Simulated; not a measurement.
**CaH2S2 (model structure): what the settings do to the optical spectrum**

Aim: to see which settings the spectrum of CaH2S2 (model structure) depends on, and what each costs. The structure is a model built here, which may or may not match a known phase.

Program: an electronic-structure code. Level of theory: DFT, PBE, plane-wave PAW, default files, scalar-relativistic, independent-particle optical response without local fields. Results are calculated unless marked as measured.

Most raw output is cut from this account.

**1. The structure**

The cell holds 5 atoms: 1 Ca, 2 S and 2 H. Cell: a = 4.323 Å, b = 4.323 Å, c = 33.654 Å, α = 90.0°, β = 90.0°, γ = 59.2°. All O replaced by S in a single layer of CaH2O2. Vacuum lies along c. The height across the vacuum is the one that the program set for its solve, not the one typed.

**2. Relaxation**

Spectra hang on bond lengths, so the cell is first brought to its minimum.

This step: DFT, PBE, plane-wave PAW, default files, scalar-relativistic, relaxation.

input.yaml

```yaml
crystal:
  lattice:
    - [4.32261163, 0.0, 0.0]
    - [2.21079506, 3.71447931, 0.0]
    - [0.0, 0.0, 20.14121473]
  atoms:
    - { symbol: Ca, position: [0.32933318, 0.33209018, 0.5] }
    - { symbol: S, position: [0.0, 0.0, 0.56762502] }
    - { symbol: S, position: [0.66142336, 0.66142336, 0.43237498] }
    - { symbol: H, position: [0.91172372, 0.08850572, 0.62230956] }
    - { symbol: H, position: [0.57291764, 0.74969964, 0.37769044] }
  periodic: [true, true, false]
kpoints:
  mp_grid: { grid: [7, 7, 1] }
scf:
  occupations: { method: fermi_dirac, width: 0.05 }
hamiltonian:
  xc: pbe
  pseudopotentials: { kind: paw }
output:
  forces: true
  stress: true
relax:
  f_tol: 0.02
  max_steps: 50
  cell: {}
```

Started as:

```bash
$ dft run input.yaml --threads 4 --pin off --max-ram 8192MiB --backend cpu --events-out ev --progress --plain --runs-dir out
```

The job ended after 23 s (4 threads of Intel Xeon Platinum 8375C at 2.90GHz (Ice Lake), shared host; peak memory 0.81 GiB; 86 s of CPU time).

With the open boundary the program solves in a cell lengthened to 33.7 Å along the normal; volumes below are of that cell.

The steps of the relaxation:

```csv
step,energy less that of the first step (eV),largest force component (eV/Å),volume (Å³)
1,0.0000,7.2773,540.35
2,-1.1260,1.8811,545.72
3,-1.1271,1.5268,549.80
4,-1.2437,0.2087,547.94
5,-1.2489,0.1175,549.19
6,-1.2546,0.1333,552.83
7,-1.2615,0.0077,564.56
8,-1.2618,0.0011,566.86
9*,-1.2635,0.0013,566.86
```

Relaxation steps marked * repeat the geometry before them on a plane-wave basis chosen anew for their cell, so energy and pressure can jump there.

Forces are held to the 2 operations that the run works with; a distortion that breaks them can't arise in this run.

```csv
cell as run,before,after,change
a (Å),4.323,4.419,+2.2 %
b (Å),4.323,4.419,+2.2 %
γ (°),59.24,59.63,+0.7 %
```

The atoms that moved most (Å, along periodic axes as changes of fractional coordinates times the final cell, across vacuum about the mean position):

```csv
atom,dx,dy,dz,length
H5,0.135,-0.189,-0.198,0.306
H4,0.094,-0.213,0.198,0.306
S3,-0.067,0.141,0.050,0.164
S2,-0.087,0.130,-0.050,0.164
Ca1,-0.074,0.130,0.000,0.150
```

Final coordinates:

```cif
data_structure
_symmetry_space_group_name_H-M 'P 1'
_symmetry_Int_Tables_number 1
_cell_length_a 4.4186
_cell_length_b 4.4186
_cell_length_c 33.6539
_cell_angle_alpha 90.000
_cell_angle_beta 90.000
_cell_angle_gamma 59.626
_cell_volume 566.86
loop_
_atom_site_label
_atom_site_type_symbol
_atom_site_fract_x
_atom_site_fract_y
_atom_site_fract_z
_atom_site_occupancy
Ca1 Ca 0.29517 0.36625 0.29924 1
S2 S 0.96296 0.03408 0.33824 1
S3 S 0.62734 0.69846 0.26024 1
H4 H 0.96125 0.03275 0.37833 1
H5 H 0.62867 0.70017 0.22015 1
```

The relaxation ends with a largest force component of 0.0013 eV/Å.

**3. Spectrum**

With the density converged, the vertical transitions are summed over the zone.

This step: DFT, PBE, plane-wave PAW, default files, scalar-relativistic, independent-particle optical response without local fields.

input.yaml

```yaml
crystal:
  lattice:
    - [4.4185257886, -0.0148848016, 0.0]
    - [2.2470595394, 3.8045124692, 0.0]
    - [0.0, 0.0, 20.32]
  atoms:
    - { symbol: Ca, position: [0.2951739855, 0.3662493745, 0.5] }
    - { symbol: S, position: [-0.0370401479, 0.0340846297, 0.5645893354] }
    - { symbol: S, position: [0.6273387303, 0.6984635079, 0.4354106646] }
    - { symbol: H, position: [0.9612547189, 0.0327527468, 0.6309929838] }
    - { symbol: H, position: [0.6286706132, 0.7001686411, 0.3690070162] }
kpoints:
  mp_grid: { grid: [7, 7, 1] }
scf:
  occupations: { method: fixed }
hamiltonian:
  xc: pbe
  pseudopotentials: { kind: paw }
output:
  optics:
    e_range: [0, 15]
    de: 0.05
    sigma: 0.1
    nscf_kmesh: { grid: [10, 10, 1] }
    bands: { spectra_wanted_up_to: 15 }
```

Wall time 29 s (4 threads); peak memory 1.6 GiB.

This step gave:

- static polarisability along x: 1.292 Å
- onset (0.5 % absorbance, or the direct gap if higher): 3.854 eV
- strongest absorbance peak: 7.011 eV
- peak absorbance: 12.64 %
- least direct gap on the mesh: 3.834 eV
- bands summed: 76
- spectra valid up to: 18.67 eV
- program's estimate of the k-sum error in Im epsilon: 0.11 %
- electrons in the f-sum: 18.25

The absorbance of the free sheet has structure finer than the step of the table below, so its rows give means over 0.25 eV, whole bins alone (the curve runs from 0 to 15 eV). Peaks (eV: height): E ∥ x 5.750: 9.81, 7.000: 12.6, 7.550: 10.7, 8.300: 8.45, 9.450: 9.02, 10.250: 8.33, 13.200: 8.10; E ∥ y 5.700: 9.78, 7.000: 12.7, 7.550: 10.8, 8.300: 8.77, 9.450: 9.07, 10.250: 8.38, 13.200: 8.13.

Absorbance of the free sheet against photon energy; means over each step:

```csv
photon energy (eV),E ∥ x (%),E ∥ y (%)
3.50,1.3e-4,2.4e-4
3.75,0.171,0.204
4.00,0.830,0.825
4.25,0.848,0.871
4.50,4.82,4.86
4.75,5.91,5.89
5.00,6.30,6.28
5.25,6.28,6.28
5.50,6.34,6.41
5.75,8.74,8.63
6.00,5.24,5.09
6.25,5.46,5.37
6.50,6.46,6.32
6.75,10.1,10.1
7.00,11.5,11.5
7.25,8.32,8.27
7.50,9.40,9.46
7.75,8.54,8.42
8.00,7.43,7.71
8.25,8.32,8.59
8.50,6.37,6.16
8.75,3.70,3.64
9.00,5.86,5.96
9.25,8.51,8.49
9.50,8.66,8.66
9.75,6.78,6.69
10.00,6.36,6.31
10.25,7.41,7.44
10.50,6.08,6.09
10.75,5.64,5.61
11.00,5.83,5.87
11.25,5.80,5.79
11.50,4.86,4.94
11.75,5.53,5.52
12.00,5.69,5.73
12.25,4.34,4.40
12.50,5.93,5.77
12.75,6.62,6.49
13.00,7.17,7.07
13.25,7.77,7.81
13.50,6.34,6.38
13.75,5.80,5.80
14.00,5.38,5.37
14.25,4.86,4.87
14.50,4.01,4.01
14.75,3.86,3.94
```

**4. Functional LDA**

The cell stays as it is, so only the potential changes with the functional.

This step: DFT, LDA, plane-wave PAW, default files, scalar-relativistic, independent-particle optical response without local fields.

input.yaml: that of step 3 with these lines changed.

```diff
@@ -16,3 +16,3 @@
 hamiltonian:
-  xc: pbe
+  xc: lda
   pseudopotentials: { kind: paw }
```

Run time: 29 s. Hardware: 4 threads; peak memory 1.6 GiB.

Read-outs, printed or worked out from the files:

```
static polarisability along x                         : 1.391 Å
onset (0.5 % absorbance, or the direct gap if higher) : 3.736 eV
strongest absorbance peak                             : 6.908 eV
peak absorbance                                       : 12.35 %
least direct gap on the mesh                          : 3.736 eV
spectra valid up to                                   : 18.72 eV
program's estimate of the k-sum error in Im epsilon   : 0.09 %
electrons in the f-sum                                : 18.24
```

The absorbance of the free sheet, E ∥ x has structure finer than the step of the table below, so its rows give means over 0.5 eV, whole bins alone (the curve runs from 0 to 15 eV). Peaks (eV: height): base run 5.75: 9.81, 7.00: 12.6, 7.55: 10.7, 8.30: 8.45, 9.45: 9.02, 10.25: 8.33, 13.20: 8.10; functional LDA 5.55: 8.94, 6.90: 12.3, 7.45: 11.1, 9.15: 10.1, 10.05: 8.17, 11.75: 7.24, 13.00: 8.57.

The runs together, line E ∥ x. Table of absorbance of the free sheet, E ∥ x by photon energy; means over each step:

```csv
photon energy (eV),base run (%),functional LDA (%)
3.0,0,0
3.5,0.00533,0.0740
4.0,0.676,1.44
4.5,4.07,6.18
5.0,6.28,6.43
5.5,6.99,7.91
6.0,5.99,5.94
6.5,7.16,8.06
7.0,10.5,9.67
7.5,8.85,9.07
8.0,7.83,8.17
8.5,6.25,5.31
9.0,5.96,7.39
9.5,8.30,7.12
10.0,6.47,6.77
10.5,6.41,5.34
11.0,5.87,5.80
11.5,5.03,5.18
12.0,5.40,5.38
12.5,5.77,5.12
13.0,7.20,7.57
13.5,6.48,5.89
14.0,5.45,4.97
14.5,4.11,3.89
```

The static polarisability goes from 1.29 to 1.39 Å, the least direct gap goes from 3.83 to 3.74 eV, the onset goes from 3.85 to 3.74 eV and the strongest peak goes from 7.01 to 6.91 eV, at about the same cost.

**5. Uniaxial strain, x -2.0 %**

How does the response follow a deformation of the cell?

This step: DFT, PBE, plane-wave PAW, default files, scalar-relativistic, independent-particle optical response without local fields.

input.yaml: that of step 4 with these lines changed.

```diff
@@ -2,4 +2,4 @@
   lattice:
-    - [4.4185257886, -0.0148848016, 0.0]
-    - [2.2470595394, 3.8045124692, 0.0]
+    - [4.3301552728, -0.0148848016, 0.0]
+    - [2.2021183486, 3.8045124692, 0.0]
     - [0.0, 0.0, 20.32]
@@ -16,3 +16,3 @@
 hamiltonian:
-  xc: lda
+  xc: pbe
   pseudopotentials: { kind: paw }
```

Wall time 47 s (4 threads); peak memory 2 GiB.

This step gave:

| Property | Result |
| --- | --- |
| static polarisability along x | 1.305 Å |
| onset (0.5 % absorbance, or the direct gap if higher) | 3.836 eV |
| strongest absorbance peak | 7.093 eV |
| peak absorbance | 12.64 % |
| least direct gap on the mesh | 3.807 eV |
| bands summed | 75 |
| spectra valid up to | 18.71 eV |
| program's estimate of the k-sum error in Im epsilon | 0.1 % |
| electrons in the f-sum | 18.25 |

The atoms keep their fractional positions in the strained cell; they aren't relaxed.

The absorbance of the free sheet, E ∥ x has structure finer than the step of the table below, so its rows give means over 0.5 eV, whole bins alone (the curve runs from 0 to 15 eV). Peaks (eV: height): base run 5.75: 9.81, 7.00: 12.6, 7.55: 10.7, 8.30: 8.45, 9.45: 9.02, 10.25: 8.33, 13.20: 8.10; uniaxial strain, x -2.0 % 5.75: 9.80, 7.10: 12.6, 7.65: 10.3, 8.15: 9.51, 9.65: 9.46, 10.40: 9.07, 13.35: 7.82.

The runs together, line E ∥ x. Absorbance of the free sheet, E ∥ x against photon energy; means over each step:

```csv
photon energy (eV),base run (%),"uniaxial strain, x -2.0 % (%)"
3.0,0,0
3.5,0.00533,0.0139
4.0,0.676,0.535
4.5,4.07,4.49
5.0,6.28,6.05
5.5,6.99,6.65
6.0,5.99,6.05
6.5,7.16,6.27
7.0,10.5,10.8
7.5,8.85,8.96
8.0,7.83,8.67
8.5,6.25,7.29
9.0,5.96,5.11
9.5,8.30,8.88
10.0,6.47,6.75
10.5,6.41,7.21
11.0,5.87,5.92
11.5,5.03,5.33
12.0,5.40,5.63
12.5,5.77,5.29
13.0,7.20,6.83
13.5,6.48,7.07
14.0,5.45,5.46
14.5,4.11,4.31
```

The static polarisability goes from 1.29 to 1.31 Å, the least direct gap goes from 3.83 to 3.81 eV, the onset goes from 3.85 to 3.84 eV and the strongest peak goes from 7.01 to 7.09 eV, at 1.6 times the base run's time.

**6. Runs side by side**

Times are for 4 threads of Intel Xeon Platinum 8375C at 2.90GHz (Ice Lake), shared host. Results by setting:

```csv
no.,run,static polarisability along x (Å),"onset (0.5 % absorbance, or the direct gap if higher) (eV)",strongest absorbance peak (eV),least direct gap on the mesh (eV),time,memory (GiB)
1,spectrum,1.292,3.854,7.011,3.834,29 s,1.6
2,functional LDA,1.391,3.736,6.908,3.736,29 s,1.6
3,"uniaxial strain, x -2.0 %",1.305,3.836,7.093,3.807,47 s,2.0
```

**7. Results**

```yaml
static_polarisability_along_x: 1.29 Å
onset_0p5_absorbance_or_the_direct_gap_if_higher: 3.85 eV
strongest_absorbance_peak: 7.01 eV
peak_absorbance: 12.6 %
```

What this shows: The static polarisability moves most in “functional LDA” (+8 %) and “uniaxial strain, x -2.0 %” (+1 %). In the base run the highest peak of the absorbance is 12.6 % of normally incident light, at 7.01 eV (E ∥ x, up to 15 eV). Across the runs of step 6 the static polarisability along x runs from 1.29 Å (spectrum) to 1.39 Å (functional LDA), while the wall time spans a factor of 1.6. Excitons and phonon-assisted transitions are missing, and so are local fields; PBE gaps are as a rule too small, which pulls the onset down and the polarisability up. In the base run ε includes the program's bounded estimate of what the bands above those summed add. In the base run the cell is 20.3 Å high, and the in-plane polarisability is (ε − 1) times that height over 4π; a run in another cell uses its own height.

[Logs are printed without paths, hosts, clocks, repeated set-up lines and the standing remarks that a program may print on its own settings, such as how far it seeks lower states.]

[Hosts, paths, dates, database ids (printed as entryN), source tags and the programs' standing remarks are cut or masked in the printed files.]
